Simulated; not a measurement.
## V_O in Ga2O3 (C2/m): charge-transition levels and formation energies

Aim: at which Fermi levels does V_O in Ga2O3 (C2/m) change its charge? The model is a cell of 200 host atoms with 1 O taken out.

Method: place-levels on PBEsol runs: charge-transition levels and formation energies with image-charge correction and potential alignment at the atomic sites; PAW set soft_1.

**Measured values to reproduce.**

For Ga2O3, monoclinic beta (nominally undoped (010) EFG wafer, 0.65 mm thick, 300 K), “Theoretical and experimental investigation of optical absorption anisotropy in beta-Ga2O3” (2015, arxiv:1511.02601) gives, by polarised optical absorption, Tauc extrapolation: band gap (optical absorption edge, E quasi-parallel to a (orthogonal to bc …) 4.57 eV [Absorption onset of a 0.65 mm thick n-type wafer; polarization is actually 13 degrees …].

**1. Starting point**

The cell holds 199 atoms: 80 Ga and 119 O. Its edges and angles: a = 15.236 Å, b = 11.621 Å, c = 12.650 Å, α = 103.3°, β = 103.9°, γ = 90.0°. It derives from Ga2O3 (space group C2/m). Nearest the centre at fractional (0.501, 0.372, 0.504): Ga94 at 1.84 Å, Ga133 at 1.84 Å, Ga81 at 1.94 Å, O86 at 2.82 Å, O50 at 2.86 Å, O90 at 2.86 Å, O47 at 2.90 Å, O87 at 2.90 Å.

The host's dielectric constants go in as inputs: (4.10, 4.20, 4.21) for the electrons alone, principal values (10.87, 10.92, 13.83) with the ions, computed on the host (DFPT, PBEsol).

The cell's shortest repeat is 11.6 Å.

**2. What was run first**

A transition level is the Fermi level at which two charge states cost the same, so each charge needs its own total energy, at its own relaxed structure.

Each atom starts 0.04 Å or so off its site in a random direction. Forces are taken at the zone centre alone. The cell holds 1 electron fewer than the neutral one, with a uniform background that keeps it neutral on the whole. The electron count is odd, so at least one spin is unpaired; this run locks the moment at 1 μB.

One of the inputs; charge, spin and start change from state to state.

qp1_M1.relax/input.yaml

```yaml
crystal:
  lattice:
    - [0.0, 3.0472982, 0.0]
    - [-1.38022688, 0.0, 5.64395761]
    - [6.1389791, -1.5236491, 0.00393443]
  atoms:
    - { symbol: Ga, position: [0.341276, 0.68544, 0.682553] }
    - { symbol: Ga, position: [0.658724, 0.31456, 0.317447] }
    - { symbol: Ga, position: [0.909492, 0.204603, 0.818985] }
    - { symbol: Ga, position: [0.090508, 0.795397, 0.181015] }
    - { symbol: O, position: [0.503788, 0.744085, 0.007577] }
    - { symbol: O, position: [0.496212, 0.255915, 0.992423] }
    - { symbol: O, position: [0.826787, 0.437239, 0.653575] }
    - { symbol: O, position: [0.173213, 0.562761, 0.346425] }
    - { symbol: O, position: [0.165274, 0.109527, 0.330548] }
    - { symbol: O, position: [0.834726, 0.890473, 0.669452] }
  supercell: [5, 2, 2]
  defects: [{ vacancy: 94 }]
total_charge: 1
basis:
  ecutwfc: 420
  xc_grid: 2
hamiltonian:
  xc: pbesol
  pseudopotentials: { kind: paw, paw: { folder: soft_1 }, xc_functional: pbe }
kpoints:
  mp_grid: { grid: [1, 1, 1] }
magnetization:
  spin_polarized: true
  initial_magnetization: 1
  spin_locking: { lock_magnetization: hard }
scf:
  occupations: { method: fixed }
  max_iter: 60
output:
  forces: true
  charged_corrections:
    epsilon: [4.1, 4.2, 4.21]
    static_epsilon: [[11.09, 0.0, -0.77], [0.0, 10.92, 0.0], [-0.77, 0.0, 13.61]]
    defect_position: [0.500758, 0.372043, 0.503789]
relax:
  f_tol: 0.02
  max_steps: 60
  random_displacement: { amplitude: 0.04, seed: 8298 }
checkpoint:
  write: "../qp1_M1.relax.run"
  compress: false
  write_wavefunctions: true
  write_every: 100000
```

Launch:

```bash
$ dft run input.yaml --threads 32 --pin off --max-ram 84787MiB --backend cuda --events-out ev --progress --plain --runs-dir out --max-vram 78GiB
```

The energy is taken again at one point at (¼, ¼, ¼), on the same structure.

The run of this state that the levels use, under PBEsol:

qp1_M1.quarter/input.yaml

```yaml
crystal:
  checkpoint: "../qp1_M1.relax.run"
  host: checkpoint
total_charge: 1
basis:
  ecutwfc: 420
  xc_grid: 2
hamiltonian:
  xc: pbesol
  pseudopotentials: { kind: paw, paw: { folder: soft_1 }, xc_functional: pbe }
kpoints:
  mp_grid: { grid: [1, 1, 1], shift: [0.25, 0.25, 0.25] }
magnetization:
  spin_polarized: true
  initial_magnetization: 1
  spin_locking: { lock_magnetization: hard }
scf:
  occupations: { method: fixed }
  max_iter: 60
output:
  forces: true
  charged_corrections:
    epsilon: [4.1, 4.2, 4.21]
    static_epsilon: [[11.09, 0.0, -0.77], [0.0, 10.92, 0.0], [-0.77, 0.0, 13.61]]
    defect_position: [0.500758, 0.372043, 0.503789]
  eigenvalues: true
  eigenstates: { localisation: true }
  efg: {}
checkpoint:
  read: "../qp1_M1.relax.run"
  write: "../qp1_M1.quarter.run"
  compress: false
  write_wavefunctions: false
  write_every: 100000
```

Relaxations under PBEsol at the zone centre alone; times on 1 × NVIDIA GB200 with 32 threads of Arm Neoverse V2, shared host:

```
charge  moment (μB)  occupations    outcome  steps  largest displacement against the far atoms (Å)  time
     0            0        fixed  converged      7                                            0.27  13 s
    +1            1        fixed  converged      6                                            0.21  15 s
```

Single points under PBEsol at one point at (¼, ¼, ¼); times on 1 × NVIDIA GB200 with 32 threads of Arm Neoverse V2, shared host:

```csv
charge,moment (μB),occupations,outcome,time
0,0,fixed,converged,4.9 s
+1,1,fixed,converged,13 s
```

Distances (Å) from the ideal centre to the nearest atoms after relaxation with PBEsol:

| charge | moment (μB) | 1. | 2. | 3. | 4. | 5. | 6. |
| --- | --- | --- | --- | --- | --- | --- | --- |
| 0 | 0 | Ga 1.59 | Ga 1.60 | Ga 2.10 | O 2.71 | O 2.79 | O 2.79 |
| +1 | 1 | Ga 1.83 | Ga 1.85 | Ga 2.16 | O 2.63 | O 2.74 | O 2.74 |

**3. Levels against the band edges, PBEsol, the zone centre alone**

qp1_M1.gamma/input.yaml, as its differences from qp1_M1.quarter/input.yaml of step 2:

```diff
@@ -11,3 +11,3 @@
 kpoints:
-  mp_grid: { grid: [1, 1, 1], shift: [0.25, 0.25, 0.25] }
+  mp_grid: { grid: [1, 1, 1] }
 magnetization:
@@ -26,7 +26,5 @@
   eigenvalues: true
-  eigenstates: { localisation: true }
-  efg: {}
 checkpoint:
   read: "../qp1_M1.relax.run"
-  write: "../qp1_M1.quarter.run"
+  write: "../qp1_M1.gamma.run"
   compress: false
```

Elapsed: 3.3 s, on 1 × NVIDIA GB200 with 32 threads of Arm Neoverse V2, shared host; peak memory 2.3 GiB.

levels.gamma.yaml

```yaml
host:
  run: host.gamma.run
states: [q0.gamma.run, qp1_M1.gamma.run]
geometry_from:
  q0.gamma.run: q0.relax.run
  qp1_M1.gamma.run: qp1_M1.relax.run
  host.gamma.run: host.relax.run
chemical_potentials:
  O:
    energy: -558.291301
    dataset: <sha256 of the dataset>
```

Launch:

```bash
$ dft place-levels levels.gamma.yaml -- --threads 32 --pin off --max-ram 84787MiB --backend cuda --max-vram 78GiB
```

Numbers of over 12 decimals in the logs are rounded to 6 here.

Log:

```text
(+1/0) 0.745 eV above the valence edge, 1.473 eV under the conduction edge
formation energy of charge +1: +3.127 eV with the Fermi level at the valence edge
formation energy of charge 0: +3.872 eV with the Fermi level at the valence edge
  edges by pbesol, gap 2.218 eV; the host is sampled to repeats of 11.62 Å
[... the lines on each state left out ...]
```

It took 0.27 s on 32 threads.

Under PBEsol the gap is 2.22 eV, (+1/0) 0.74 eV.

**4. Placing the levels, PBEsol, one point at (¼, ¼, ¼)**

A charged cell interacts with its images and the background, and its potential has another zero than the host's. place-levels removes the first by a point-charge model, screened by the static dielectric constant since the ions have relaxed around the charge, and the second by comparing potentials at atoms far from the defect.

The host is a run of the defect-free crystal in the same cutoffs, grids and k-points, so that basis and sampling errors cancel in part in the differences. The host is run in a cell of 50 atoms on a matching mesh. Its band edges are searched through the zone by a band path, so the gap is smaller than, or equal to, that on the mesh. Chemical potentials are energies per atom of O (O2 molecule), run with the same functional and cutoff.

levels.quarter.yaml

```yaml
host:
  run: host.quarter.run
states: [q0.quarter.run, qp1_M1.quarter.run]
geometry_from:
  q0.quarter.run: q0.relax.run
  qp1_M1.quarter.run: qp1_M1.relax.run
  host.quarter.run: host.relax.run
chemical_potentials:
  O:
    energy: -558.291301
    dataset: <sha256 of the dataset>
```

Launch:

```bash
$ dft place-levels levels.quarter.yaml -- --threads 32 --pin off --max-ram 84787MiB --backend cuda --max-vram 78GiB
```

Log:

```text
(+1/0) 0.827 eV above the valence edge, 1.396 eV under the conduction edge
formation energy of charge +1: +3.179 eV with the Fermi level at the valence edge
formation energy of charge 0: +4.007 eV with the Fermi level at the valence edge
  edges by pbesol, gap 2.223 eV; the host is sampled to repeats of 19.04 Å
  the defect's cells are sampled to repeats of 19.04 Å, like sampling
  charge +1: -366283.8269 eV with its correction of +0.082 eV, at epsilon [[11.09, 0, -0.77], [0, 10.92, 0], [-0.77, 0, 13.61]], aligned at sites: -0.0485 eV, mean over 126 atomic sites at or beyond 5.81 Å from the defect at [0.5008, 0.3720, 0.5038], with [...]
  charge 0: +0.006 eV for its dipole among its images, +0.000 omitted
  of states[1] (qp1_M1.quarter.run): how wide its charge is, is not read beside other atoms or cores, and a band state would take no correction. [...]
```

Wall time 0.3 s (32 threads).

Under PBEsol the gap is 2.22 eV, (+1/0) 0.83 eV; the stage before (PBEsol, at other k-points) gave a gap of 2.22 eV and levels within 0.08 eV of these.

Levels between the charges placed, in eV above the valence top:

```
        gap (eV)  (+1/0)
PBEsol      2.22    0.83
```

Corrections by state:

```
charge  moment (μB)  image terms and alignment (eV)  band filling (eV)                                  ε used  over the lowest of its charge, as the program ranks them, band filling apart (eV)
    +1          1.0                           0.082                  -  principal values (10.87, 10.92, 13.83)                                                                              0.000
     0          0.0                           0.006                  -                                       -                                                                              0.000
```

From the program's caveats on the states, each cut to its opening words:

- charge +1 (1 μB): how wide its charge is, is not read beside other atoms or cores, and a band state would take no correction

The host's formation energy from the elements is -1.930 eV per atom; it sets how far the chemical potentials can move.

Limit set by the element alone; other compounds of these elements are not counted. Chemical potentials from the elements' reference states: Ga 0.00 eV, O -3.22 eV. Formation energy by charge state (Ga-rich; gap 2.22 eV):

| charge | at valence top (eV) | at conduction bottom (eV) | correction included (eV) |
| --- | --- | --- | --- |
| +1 | -0.04 | 2.19 | 0.08 |
| 0 | 0.79 | 0.79 | 0.01 |

```json
{"Fermi level (eV)": "0.00", "lowest formation energy (eV)": "-0.04"}
{"Fermi level (eV)": "0.20", "lowest formation energy (eV)": "0.16"}
{"Fermi level (eV)": "0.40", "lowest formation energy (eV)": "0.37"}
{"Fermi level (eV)": "0.61", "lowest formation energy (eV)": "0.57"}
{"Fermi level (eV)": "0.81", "lowest formation energy (eV)": "0.77"}
{"Fermi level (eV)": "1.01", "lowest formation energy (eV)": "0.79"}
{"Fermi level (eV)": "1.21", "lowest formation energy (eV)": "0.79"}
{"Fermi level (eV)": "1.42", "lowest formation energy (eV)": "0.79"}
{"Fermi level (eV)": "1.62", "lowest formation energy (eV)": "0.79"}
{"Fermi level (eV)": "1.82", "lowest formation energy (eV)": "0.79"}
{"Fermi level (eV)": "2.02", "lowest formation energy (eV)": "0.79"}
{"Fermi level (eV)": "2.22", "lowest formation energy (eV)": "0.79"}
```

Limit set by the element alone; other compounds of these elements are not counted. Chemical potentials from the elements' reference states: O 0.00 eV, Ga -4.83 eV. Formation energy by charge state (O-rich; gap 2.22 eV):

```
charge  at valence top (eV)  at conduction bottom (eV)  correction included (eV)
    +1                 3.18                       5.40                      0.08
     0                 4.01                       4.01                      0.01
```

Fermi level (eV), lowest formation energy (eV) and a bar from the least value:
```
     0.00       3.18 
     0.20       3.38 #######
     0.40       3.58 ###############
     0.61       3.79 ######################
     0.81       3.99 #############################
     1.01       4.01 ##############################
     1.21       4.01 ##############################
     1.42       4.01 ##############################
     1.62       4.01 ##############################
     1.82       4.01 ##############################
     2.02       4.01 ##############################
     2.22       4.01 ##############################
```

**5. Side by side**

Levels between neighbouring charges, in eV above each run's own valence top:

|  | gap (eV) | (+1/0) | GPU time a state at this stage (restarts are quicker than cold starts) |
| --- | --- | --- | --- |
| PBEsol, zone centre alone | 2.22 | 0.74 | 2.9 s |
| PBEsol, (¼, ¼, ¼) | 2.22 | 0.83 | 8.9 s |

**6. What came out**

```
gap of the host                                                          : 2.22 eV (PBEsol)
level (plus 1/0)                                                         : 0.83 eV above the valence top
lowest of the charges placed, just above the valence top (0.02 eV)       : +1
lowest of the charges placed, just below the conduction bottom (0.02 eV) : 0
lowest formation energy at mid-gap of the charges run, Ga-rich           : 0.79 eV
lowest formation energy at mid-gap of the charges run, O-rich            : 4.01 eV
```

What this shows: Of the charges placed (0 and +1), the lowest changes at 0.83 eV (+1/0) above the valence top, in a gap of 2.22 eV. Charges above +1 and below 0 were not placed, so these runs say nothing of levels that involve them. States placed: +1 at 1 μB; 0 at 0 μB. Other spin states or structures, where not listed, weren't placed. Under PBEsol, the change of sampling (the zone centre alone against one point at (¼, ¼, ¼)) moves a level by 0.08 eV, which is the scale of doubt on levels at the coarser sampling. Keep in mind: one k-point off the zone centre stands for the whole zone; PBEsol makes the gap too small and tends to spread out bound carriers; where a gas molecule sets a chemical potential or the host's formation energy, its binding is uncorrected; force components of up to 0.17 eV/Å remain in a run at the final settings.

Comparison with the measured values:

| quantity | measured | PBEsol |
| --- | --- | --- |
| band gap (least gap of the host; the measured gap is an optical one, which needn't be the least gap) (eV) | 4.57 | 2.22 (-2.35 eV) |

Measured values from arxiv:1511.02601 (2015).

How well it matches: The band gap is off by -2.35 eV: a clear miss. Local and semilocal functionals usually give gaps below the measured ones. An optical gap can lie under the band gap by the exciton's binding. Zero-point and thermal motion shift the measured gap.

[Logs are printed without paths, hosts, clocks, repeated set-up lines and the standing remarks that a program may print on its own settings, such as how far it seeks lower states.]

[Hosts, paths, dates, database ids (printed as entryN), source tags and the programs' standing remarks are cut or masked in the printed files.]

[Where a table of states has a column of steps, it counts the stored structures, which are thinned; the runs took as many ionic steps or more.]

[A defect's name tells the site on which it was built; relaxed atoms can leave that site.]

[For some hosts the program warned that the k-mesh of the response run may be too coarse for force constants and the static dielectric constant; such warnings are not shown here.]
